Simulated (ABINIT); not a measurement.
# Quasiparticle gap of NaHO (P4/nmm) in ABINIT, part 2 of 3

Aim: the G0W0 gap of NaHO (P4/nmm) on LDA, step by step.

ABINIT 10.8.3; LDA and many-body steps on it, plane waves. Known limits of the many-body steps: not at the basis limit; coarse k mesh.

So far. Step 2 (Ground state): The gap is indirect, with the least direct gap 0.05 eV higher.

### 3. Bands along the symmetry lines

Level of this step: DFT, LDA, plane waves, norm-conserving pseudopotentials (ABINIT).

The cheap functional maps the bands first; the places of the edges decide which points the dearer methods must see.

run.abi reads:

```
acell 3*1.0 Angstrom
rprim 
  4.410346716200 0.000000000000 0.000000000000
  0.000000000000 4.410346716200 0.000000000000
  0.000000000000 0.000000000000 3.215392708200
ntypat 3
znucl 11 1 8
natom 6
typat 1 1 2 2 3 3
xred 
  0.000000000000 0.000000000000 0.000000000000
  0.500000000000 0.500000000000 0.000000000000
  0.000000000000 0.500000000000 0.535675870000
  0.500000000000 0.000000000000 0.464324130000
  0.000000000000 0.500000000000 0.235235840000
  0.500000000000 0.000000000000 0.764764160000
pp_dirpath "pseudos"
pseudos "Na.upf, H.upf, O.upf"
ecut 38
iscf -2
irdden 1
kptopt 0
nkpt 75
kpt 
  0.00000000 0.00000000 0.00000000
  0.00000000 0.06250000 0.00000000
  0.00000000 0.12500000 0.00000000
  0.00000000 0.18750000 0.00000000
  0.00000000 0.25000000 0.00000000
  0.00000000 0.31250000 0.00000000
  0.00000000 0.37500000 0.00000000
  0.00000000 0.43750000 0.00000000
  0.00000000 0.50000000 0.00000000
  0.06250000 0.50000000 0.00000000
  0.12500000 0.50000000 0.00000000
  0.18750000 0.50000000 0.00000000
  0.25000000 0.50000000 0.00000000
  0.31250000 0.50000000 0.00000000
  0.37500000 0.50000000 0.00000000
  0.43750000 0.50000000 0.00000000
  0.50000000 0.50000000 0.00000000
  0.43750000 0.43750000 0.00000000
  0.37500000 0.37500000 0.00000000
  0.31250000 0.31250000 0.00000000
  0.25000000 0.25000000 0.00000000
  0.18750000 0.18750000 0.00000000
  0.12500000 0.12500000 0.00000000
  0.06250000 0.06250000 0.00000000
  0.00000000 0.00000000 0.00000000
  0.00000000 0.00000000 0.06250000
  0.00000000 0.00000000 0.12500000
  0.00000000 0.00000000 0.18750000
  0.00000000 0.00000000 0.25000000
  0.00000000 0.00000000 0.31250000
  0.00000000 0.00000000 0.37500000
  0.00000000 0.00000000 0.43750000
  0.00000000 0.00000000 0.50000000
  0.00000000 0.06250000 0.50000000
  0.00000000 0.12500000 0.50000000
  0.00000000 0.18750000 0.50000000
  0.00000000 0.25000000 0.50000000
  0.00000000 0.31250000 0.50000000
  0.00000000 0.37500000 0.50000000
  0.00000000 0.43750000 0.50000000
  0.00000000 0.50000000 0.50000000
  0.06250000 0.50000000 0.50000000
  0.12500000 0.50000000 0.50000000
  0.18750000 0.50000000 0.50000000
  0.25000000 0.50000000 0.50000000
  0.31250000 0.50000000 0.50000000
  0.37500000 0.50000000 0.50000000
  0.43750000 0.50000000 0.50000000
  0.50000000 0.50000000 0.50000000
  0.43750000 0.43750000 0.50000000
  0.37500000 0.37500000 0.50000000
  0.31250000 0.31250000 0.50000000
  0.25000000 0.25000000 0.50000000
  0.18750000 0.18750000 0.50000000
  0.12500000 0.12500000 0.50000000
  0.06250000 0.06250000 0.50000000
  0.00000000 0.00000000 0.50000000
  0.00000000 0.50000000 0.00000000
  0.00000000 0.50000000 0.06250000
  0.00000000 0.50000000 0.12500000
  0.00000000 0.50000000 0.18750000
  0.00000000 0.50000000 0.25000000
  0.00000000 0.50000000 0.31250000
  0.00000000 0.50000000 0.37500000
  0.00000000 0.50000000 0.43750000
  0.00000000 0.50000000 0.50000000
  0.50000000 0.50000000 0.00000000
  0.50000000 0.50000000 0.06250000
  0.50000000 0.50000000 0.12500000
  0.50000000 0.50000000 0.18750000
  0.50000000 0.50000000 0.25000000
  0.50000000 0.50000000 0.31250000
  0.50000000 0.50000000 0.37500000
  0.50000000 0.50000000 0.43750000
  0.50000000 0.50000000 0.50000000
istwfk *1
nband 23
nbdbuf 2
tolwfr 1e-08
nstep 40
prtwf 0
prtvol 0
indata_prefix "in"
outdata_prefix "out"
tmpdata_prefix "tmp"
```

On the command line:

```sh
> OMP_NUM_THREADS=1 mpirun -n 4 abinit run.abi > log
```

Numbers of over 12 decimals in the logs are rounded to 6 here.

The log of the run:

```text
.Version 10.8.3 of ABINIT. v10.8.2 released Aug 2026.

 Symmetries : space group P4/n m m (#129); Bravais tP (primitive tetrag.)
[... echo of the input left out ...]
== DATASET  1 ==================================================================
-   mpi_nproc: 4, omp_nthreads: 1 (-1 if OMP is not activated)

--- !DatasetInfo
iteration_state: {dtset: 1, }
dimensions: {natom: 6, nkpt: 75, mband: 23, nsppol: 1, nspinor: 1, nspden: 1, mpw: 4789, }
cutoff_energies: {ecut:  38.0, pawecutdg:  -1.0, }
electrons: {nelect:   3.20000000E+01, charge:   0.00000000E+00, occopt:   1.00000000E+00, tsmear:   1.00000000E-02, }

 Real(R)+Recip(G) space primitive vectors, cartesian coordinates (Bohr,Bohr^-1):
 R(1)=  8.3343474  0.0000000  0.0000000  G(1)=  0.1199854  0.0000000  0.0000000
 R(2)=  0.0000000  8.3343474  0.0000000  G(2)=  0.0000000  0.1199854  0.0000000
 R(3)=  0.0000000  0.0000000  6.0762116  G(3)=  0.0000000  0.0000000  0.1645762
 Unit cell volume ucvol=  4.2206184E+02 bohr^3
 Angles (23,13,12)=  9.00000000E+01  9.00000000E+01  9.00000000E+01 degrees

 getcut: wavevector=  0.0000  0.0000  0.0000  ngfft=  48  48  36
         ecut(hartree)=     38.000   => boxcut(ratio)=   2.07545

--- Pseudopotential description ------------------------------------------------
- Na Generated using ONCVPSP code by D. R. Hamann
- 11.00000   9.00000  180309                  znucl, zion, pspdat
12 -1012 1 -1 1968                            pspcod,pspxc,lmax,lloc,mmax
     nproj     2     2     0
  pspatm : epsatm=    9.37365322
         --- l  ekb(1:nproj) -->
             0    2.664741   -0.674314
             1   -6.796556   -2.419774
 pspatm: atomic psp has been read  and splines computed

- H Generated using ONCVPSP code by D. R. Hamann
-  1.00000   1.00000  180309                  znucl, zion, pspdat
12 -1012 1 -1 1180                            pspcod,pspxc,lmax,lloc,mmax
     nproj     2     1     0
  pspatm : epsatm=    0.35439867
         --- l  ekb(1:nproj) -->
             0   -1.665338   -0.519510
             1   -0.275071
 pspatm: atomic psp has been read  and splines computed

- O Generated using ONCVPSP code by D. R. Hamann
-  8.00000   6.00000  201201                  znucl, zion, pspdat
12 -1012 2 -1 926                             pspcod,pspxc,lmax,lloc,mmax
     nproj     2     2     1
  pspatm : epsatm=    6.27558587
         --- l  ekb(1:nproj) -->
[...]
2   -1.033686
 pspatm: atomic psp has been read  and splines computed

--------------------------------------------------------------------------------

================================================================================
 prteigrs : about to open file out_EIG
 Non-SCF case, kpt    1 (  0.00000  0.00000  0.00000), residuals and eigenvalues=
  1.17E-09  2.03E-09  2.86E-09  3.76E-09  6.83E-09  3.11E-09  1.39E-09  5.06E-09
[...]
-4.7487E-02 -4.7487E-02 -4.4390E-02 -4.4390E-02  2.8921E-01  2.8921E-01
  3.2737E-01  3.2737E-01  3.7413E-01  3.7413E-01  4.7148E-01

--- !ResultsGS
iteration_state: {dtset: 1, }
comment   : Summary of ground state results
lattice_vectors:
- [  8.3343474,   0.0000000,   0.0000000, ]
- [  0.0000000,   8.3343474,   0.0000000, ]
- [  0.0000000,   0.0000000,   6.0762116, ]
lattice_lengths: [   8.33435,    8.33435,    6.07621, ]
lattice_angles: [ 90.000,  90.000,  90.000, ] # degrees, (23, 13, 12)
lattice_volume:   4.2206184E+02
convergence: {deltae:  0.000E+00, res2:  0.000E+00, residm:  9.992E-09, diffor:  0.000E+00, }
etotal    :  -1.25525007E+02
entropy   :   0.00000000E+00
fermie    :  -2.23182530E-02
cartesian_stress_tensor: null
pressure_GPa: null
xred      :
- [  0.0000E+00,   0.0000E+00,   0.0000E+00, Na]
- [  5.0000E-01,   5.0000E-01,   0.0000E+00, Na]
- [  0.0000E+00,   5.0000E-01,   5.3568E-01,  H]
- [  5.0000E-01,   0.0000E+00,   4.6432E-01,  H]
- [  0.0000E+00,   5.0000E-01,   2.3524E-01,  O]
- [  5.0000E-01,   0.0000E+00,   7.6476E-01,  O]
cartesian_forces: null
force_length_stats: {min: null, max: null, mean: null, }

 Integrated electronic density in atomic spheres:
 ------------------------------------------------
 Atom  Sphere_radius  Integrated_density
[...]
================================================================================

 ----iterations are completed or convergence reached----

 Mean square residual over all n,k,spin=   41.425E-10; max=  99.915E-10
 reduced coordinates (array xred) for    6 atoms
[...]
0.000000000000      0.500000000000      0.235235840000
       0.500000000000      0.000000000000      0.764764160000

 cartesian coordinates (angstrom) at end:
    1      0.000000     0.000000     0.000000
    2      2.205173     2.205173     0.000000
    3      0.000000     2.205173     1.722408
    4      2.205173     0.000000     1.492984
    5      0.000000     2.205173     0.756376
    6      2.205173     0.000000     2.459017
 length scales=  1.889726125908  1.889726125908  1.889726125908 bohr
              =  1.000000000000  1.000000000000  1.000000000000 angstroms
 prteigrs : about to open file out_EIG
 Eigenvalues (hartree) for nkpt=  75  k points:
 kpt#   1, nband= 23, wtk=  1.00000, kpt=  0.0000  0.0000  0.0000 (reduced coord)
[...]
kpt#   2, nband= 23, wtk=  1.00000, kpt=  0.0000  0.0625  0.0000 (reduced coord)
[...]
kpt#   3, nband= 23, wtk=  1.00000, kpt=  0.0000  0.1250  0.0000 (reduced coord)
[...]
kpt#  74, nband= 23, wtk=  1.00000, kpt=  0.5000  0.5000  0.4375 (reduced coord)
[...]
0.28911    0.28911    0.32119    0.32119    0.37821    0.37821    0.47565
 kpt#  75, nband= 23, wtk=  1.00000, kpt=  0.5000  0.5000  0.5000 (reduced coord)
  -1.79454   -1.79454   -0.78937   -0.78937   -0.78847   -0.78847   -0.78150   -0.78150
  -0.61885   -0.61885   -0.20523   -0.20523   -0.04749   -0.04749   -0.04439   -0.04439
   0.28921    0.28921    0.32737    0.32737    0.37413    0.37413    0.47148

== END DATASET(S) ==============================================================
================================================================================

 -outvars: echo values of variables after computation  --------
            nband          23
             nkpt          75
          spgroup         129
 [... the other variables as echoed above ...]

 Calculation completed.
```

The job ended after 44 s (4 MPI ranks of Intel Xeon Platinum 8259CL at 2.50GHz (Skylake/Cascade Lake), shared host; peak memory 0.42 GiB; 2.9 min of CPU time).

This step gave:

| Item | Value |
| --- | --- |
| gap | 3.194 eV |
| k of the valence top | 0.5, 0.5, 0 |
| k of the conduction bottom | 0, 0, 0 |
| least direct gap | 3.241 eV |

The gap is 3.194 eV, as in the run before at this level.

The electronic bands at the labelled points (eV, zero at the top of the highest filled band):

| point | band 13 | band 14 | band 15 | band 16 | band 17 | band 18 | band 19 | band 20 |
| --- | --- | --- | --- | --- | --- | --- | --- | --- |
| Γ | -1.24 | -1.24 | -0.05 | -0.05 | 3.19 | 7.28 | 8.47 | 11.60 |
| halfway | -1.31 | -1.09 | -0.58 | -0.24 | 4.10 | 6.98 | 8.59 | 10.77 |
| X | -1.18 | -1.18 | -0.69 | -0.69 | 5.72 | 5.72 | 9.43 | 9.43 |
| halfway | -1.69 | -1.69 | -0.24 | -0.24 | 5.86 | 5.86 | 8.84 | 8.84 |
| M | -2.00 | -2.00 | 0.00 | 0.00 | 6.00 | 6.00 | 8.45 | 8.45 |
| halfway | -1.64 | -1.19 | -0.68 | -0.02 | 4.65 | 6.82 | 8.45 | 9.76 |
| Γ | -1.24 | -1.24 | -0.05 | -0.05 | 3.19 | 7.28 | 8.47 | 11.60 |
| halfway | -0.97 | -0.97 | -0.08 | -0.08 | 4.66 | 8.91 | 9.29 | 11.31 |
| Z | -0.46 | -0.46 | -0.34 | -0.34 | 6.47 | 9.04 | 10.49 | 11.04 |
| halfway | -0.50 | -0.43 | -0.43 | -0.34 | 6.75 | 8.76 | 9.56 | 10.81 |
| R | -0.53 | -0.53 | -0.37 | -0.37 | 7.51 | 7.51 | 10.13 | 10.13 |
| halfway | -0.60 | -0.60 | -0.49 | -0.49 | 7.95 | 7.95 | 10.00 | 10.00 |
| A | -0.68 | -0.68 | -0.60 | -0.60 | 8.48 | 8.48 | 9.52 | 9.52 |
| halfway | -0.57 | -0.47 | -0.46 | -0.45 | 7.11 | 8.97 | 9.50 | 9.94 |
| Z | -0.46 | -0.46 | -0.34 | -0.34 | 6.47 | 9.04 | 10.49 | 11.04 |
| jump to X | -1.18 | -1.18 | -0.69 | -0.69 | 5.72 | 5.72 | 9.43 | 9.43 |
| halfway | -0.84 | -0.84 | -0.53 | -0.53 | 6.75 | 6.75 | 10.02 | 10.02 |
| R | -0.53 | -0.53 | -0.37 | -0.37 | 7.51 | 7.51 | 10.13 | 10.13 |
| jump to M | -2.00 | -2.00 | 0.00 | 0.00 | 6.00 | 6.00 | 8.45 | 8.45 |
| halfway | -1.55 | -1.55 | -0.10 | -0.10 | 7.67 | 7.67 | 8.46 | 8.46 |
| A | -0.68 | -0.68 | -0.60 | -0.60 | 8.48 | 8.48 | 9.52 | 9.52 |

### 4. Empty states on the mesh, 2×2×4 mesh, 61 bands

The sums over transitions need many empty states on a uniform mesh; this step solves for them.

run.abi reads:

```
acell 3*1.0 Angstrom
rprim 
  4.410346716200 0.000000000000 0.000000000000
  0.000000000000 4.410346716200 0.000000000000
  0.000000000000 0.000000000000 3.215392708200
ntypat 3
znucl 11 1 8
natom 6
typat 1 1 2 2 3 3
xred 
  0.000000000000 0.000000000000 0.000000000000
  0.500000000000 0.500000000000 0.000000000000
  0.000000000000 0.500000000000 0.535675870000
  0.500000000000 0.000000000000 0.464324130000
  0.000000000000 0.500000000000 0.235235840000
  0.500000000000 0.000000000000 0.764764160000
pp_dirpath "pseudos"
pseudos "Na.upf, H.upf, O.upf"
ecut 38
ngkpt 2 2 4
nshiftk 1
shiftk 0 0 0
kptopt 1
chksymbreak 0
iscf -2
irdden 1
istwfk *1
nband 61
nbdbuf 4
tolwfr 1e-09
nstep 60
prtvol 0
indata_prefix "in"
outdata_prefix "out"
tmpdata_prefix "tmp"
```

The log of the run:

```text
.Version 10.8.3 of ABINIT. v10.8.2 released Aug 2026.

 Symmetries : space group P4/n m m (#129); Bravais tP (primitive tetrag.)
[... echo of the input left out ...]
== DATASET  1 ==================================================================
-   mpi_nproc: 4, omp_nthreads: 1 (-1 if OMP is not activated)

--- !DatasetInfo
iteration_state: {dtset: 1, }
dimensions: {natom: 6, nkpt: 9, mband: 61, nsppol: 1, nspinor: 1, nspden: 1, mpw: 4789, }
cutoff_energies: {ecut:  38.0, pawecutdg:  -1.0, }
electrons: {nelect:   3.20000000E+01, charge:   0.00000000E+00, occopt:   1.00000000E+00, tsmear:   1.00000000E-02, }

 Real(R)+Recip(G) space primitive vectors, cartesian coordinates (Bohr,Bohr^-1):
 R(1)=  8.3343474  0.0000000  0.0000000  G(1)=  0.1199854  0.0000000  0.0000000
 R(2)=  0.0000000  8.3343474  0.0000000  G(2)=  0.0000000  0.1199854  0.0000000
 R(3)=  0.0000000  0.0000000  6.0762116  G(3)=  0.0000000  0.0000000  0.1645762
 Unit cell volume ucvol=  4.2206184E+02 bohr^3
 Angles (23,13,12)=  9.00000000E+01  9.00000000E+01  9.00000000E+01 degrees

 getcut: wavevector=  0.0000  0.0000  0.0000  ngfft=  48  48  36
         ecut(hartree)=     38.000   => boxcut(ratio)=   2.07545

--- Pseudopotential description ------------------------------------------------
- Na Generated using ONCVPSP code by D. R. Hamann
- 11.00000   9.00000  180309                  znucl, zion, pspdat
12 -1012 1 -1 1968                            pspcod,pspxc,lmax,lloc,mmax
     nproj     2     2     0
  pspatm : epsatm=    9.37365322
         --- l  ekb(1:nproj) -->
             0    2.664741   -0.674314
             1   -6.796556   -2.419774
 pspatm: atomic psp has been read  and splines computed

- H Generated using ONCVPSP code by D. R. Hamann
-  1.00000   1.00000  180309                  znucl, zion, pspdat
12 -1012 1 -1 1180                            pspcod,pspxc,lmax,lloc,mmax
     nproj     2     1     0
  pspatm : epsatm=    0.35439867
         --- l  ekb(1:nproj) -->
             0   -1.665338   -0.519510
             1   -0.275071
 pspatm: atomic psp has been read  and splines computed

- O Generated using ONCVPSP code by D. R. Hamann
-  8.00000   6.00000  201201                  znucl, zion, pspdat
12 -1012 2 -1 926                             pspcod,pspxc,lmax,lloc,mmax
     nproj     2     2     1
  pspatm : epsatm=    6.27558587
         --- l  ekb(1:nproj) -->
[...]
2   -1.033686
 pspatm: atomic psp has been read  and splines computed

--------------------------------------------------------------------------------

================================================================================
 prteigrs : about to open file out_EIG
 Non-SCF case, kpt    1 (  0.00000  0.00000  0.00000), residuals and eigenvalues=
  6.39E-10  4.83E-10  6.44E-11  1.02E-10  4.89E-10  4.81E-11  5.34E-10  5.76E-10
  7.76E-11  7.11E-11  8.80E-10  8.29E-10  5.16E-10  8.38E-10  1.19E-10  3.26E-10
  2.01E-10  1.20E-10  6.59E-11  2.52E-10  3.69E-10  1.40E-10  6.80E-11  5.69E-11
[...]
3.78E-10  3.15E-09  1.48E-08  1.57E-05  3.10E-05
 -1.7951E+00 -1.7944E+00 -7.8697E-01 -7.8647E-01 -7.8647E-01 -7.8572E-01
 -7.8240E-01 -7.8240E-01 -6.3984E-01 -6.2653E-01 -1.4476E-01 -1.3445E-01
 -6.8072E-02 -6.8072E-02 -2.4032E-02 -2.4032E-02  9.5073E-02  2.4510E-01
[...]
1.3111E+00  1.3111E+00  1.3613E+00  1.3613E+00  1.3658E+00  1.4314E+00
  1.4423E+00  1.4726E+00  1.5265E+00  1.5265E+00  1.5406E+00  1.6043E+00
  1.6483E+00
 prteigrs : prtvol=0 or 1, do not print more k-points.

--- !ResultsGS
iteration_state: {dtset: 1, }
comment   : Summary of ground state results
lattice_vectors:
- [  8.3343474,   0.0000000,   0.0000000, ]
- [  0.0000000,   8.3343474,   0.0000000, ]
- [  0.0000000,   0.0000000,   6.0762116, ]
lattice_lengths: [   8.33435,    8.33435,    6.07621, ]
lattice_angles: [ 90.000,  90.000,  90.000, ] # degrees, (23, 13, 12)
lattice_volume:   4.2206184E+02
convergence: {deltae:  0.000E+00, res2:  0.000E+00, residm:  9.943E-10, diffor:  0.000E+00, }
etotal    :  -1.25525007E+02
entropy   :   0.00000000E+00
fermie    :  -2.23182530E-02
cartesian_stress_tensor: null
pressure_GPa: null
xred      :
- [  0.0000E+00,   0.0000E+00,   0.0000E+00, Na]
- [  5.0000E-01,   5.0000E-01,   0.0000E+00, Na]
- [  0.0000E+00,   5.0000E-01,   5.3568E-01,  H]
- [  5.0000E-01,   0.0000E+00,   4.6432E-01,  H]
- [  0.0000E+00,   5.0000E-01,   2.3524E-01,  O]
- [  5.0000E-01,   0.0000E+00,   7.6476E-01,  O]
cartesian_forces: null
force_length_stats: {min: null, max: null, mean: null, }

 Integrated electronic density in atomic spheres:
 ------------------------------------------------
 Atom  Sphere_radius  Integrated_density
[...]
================================================================================

 ----iterations are completed or convergence reached----

 Mean square residual over all n,k,spin=   36.886E-11; max=  99.433E-11
 reduced coordinates (array xred) for    6 atoms
[...]
0.000000000000      0.500000000000      0.235235840000
       0.500000000000      0.000000000000      0.764764160000

 cartesian coordinates (angstrom) at end:
    1      0.000000     0.000000     0.000000
    2      2.205173     2.205173     0.000000
    3      0.000000     2.205173     1.722408
    4      2.205173     0.000000     1.492984
    5      0.000000     2.205173     0.756376
    6      2.205173     0.000000     2.459017
 length scales=  1.889726125908  1.889726125908  1.889726125908 bohr
              =  1.000000000000  1.000000000000  1.000000000000 angstroms
 prteigrs : about to open file out_EIG
 Eigenvalues (hartree) for nkpt=   9  k points:
 kpt#   1, nband= 61, wtk=  0.06250, kpt=  0.0000  0.0000  0.0000 (reduced coord)
[...]
0.96706    0.99305    1.10211    1.16696    1.16696    1.17562    1.22443    1.26807
   1.31114    1.31114    1.36127    1.36127    1.36583    1.43140    1.44226    1.47263
   1.52651    1.52651    1.54058    1.60434    1.64834
 prteigrs : prtvol=0 or 1, do not print more k-points.

== END DATASET(S) ==============================================================
================================================================================

 -outvars: echo values of variables after computation  --------
            nband          61
             nkpt           9
          spgroup         129
 [... the other variables as echoed above ...]

 Calculation completed.
```

Wall time 30 s (4 MPI ranks); peak memory 0.33 GiB; 2 min of CPU time.

Numbers from this step:

```yaml
gap: 3.194 eV
k_of_the_valence_top: 0.5, 0.5, 0
k_of_the_conduction_bottom: 0, 0, 0
least_direct_gap: 3.241 eV
k_points_computed: 9
lowest_point_of_the_top_converged_band_above_the_valence_top: 40.05 eV
```

On this mesh the gap is 3.194 eV.

(Continued in part 3 of 3.)

[Paths, hosts, dates, memory and timing lines, banners, echoed tables and standing remarks are left out of the program output.]

[Logs are printed without paths, hosts, clocks, repeated set-up lines and the standing remarks that a program may print on its own settings, such as how far it seeks lower states.]

[Runs of the session that timed out or met a known fault of the program may be left out.]

[Hosts, paths, dates, database ids (printed as entryN), source tags and the programs' standing remarks are cut or masked in the printed files.]

[G0W0 gaps are taken among the corrected bands and points alone; a level outside them can change the order at an edge.]

[Where the unnamed code stands beside ABINIT at settings called matched, ABINIT's density can come from a denser mesh and the files from another edition; pairs whose starting gaps differed by over 0.03 eV were left out, so agreement reads better than it is.]
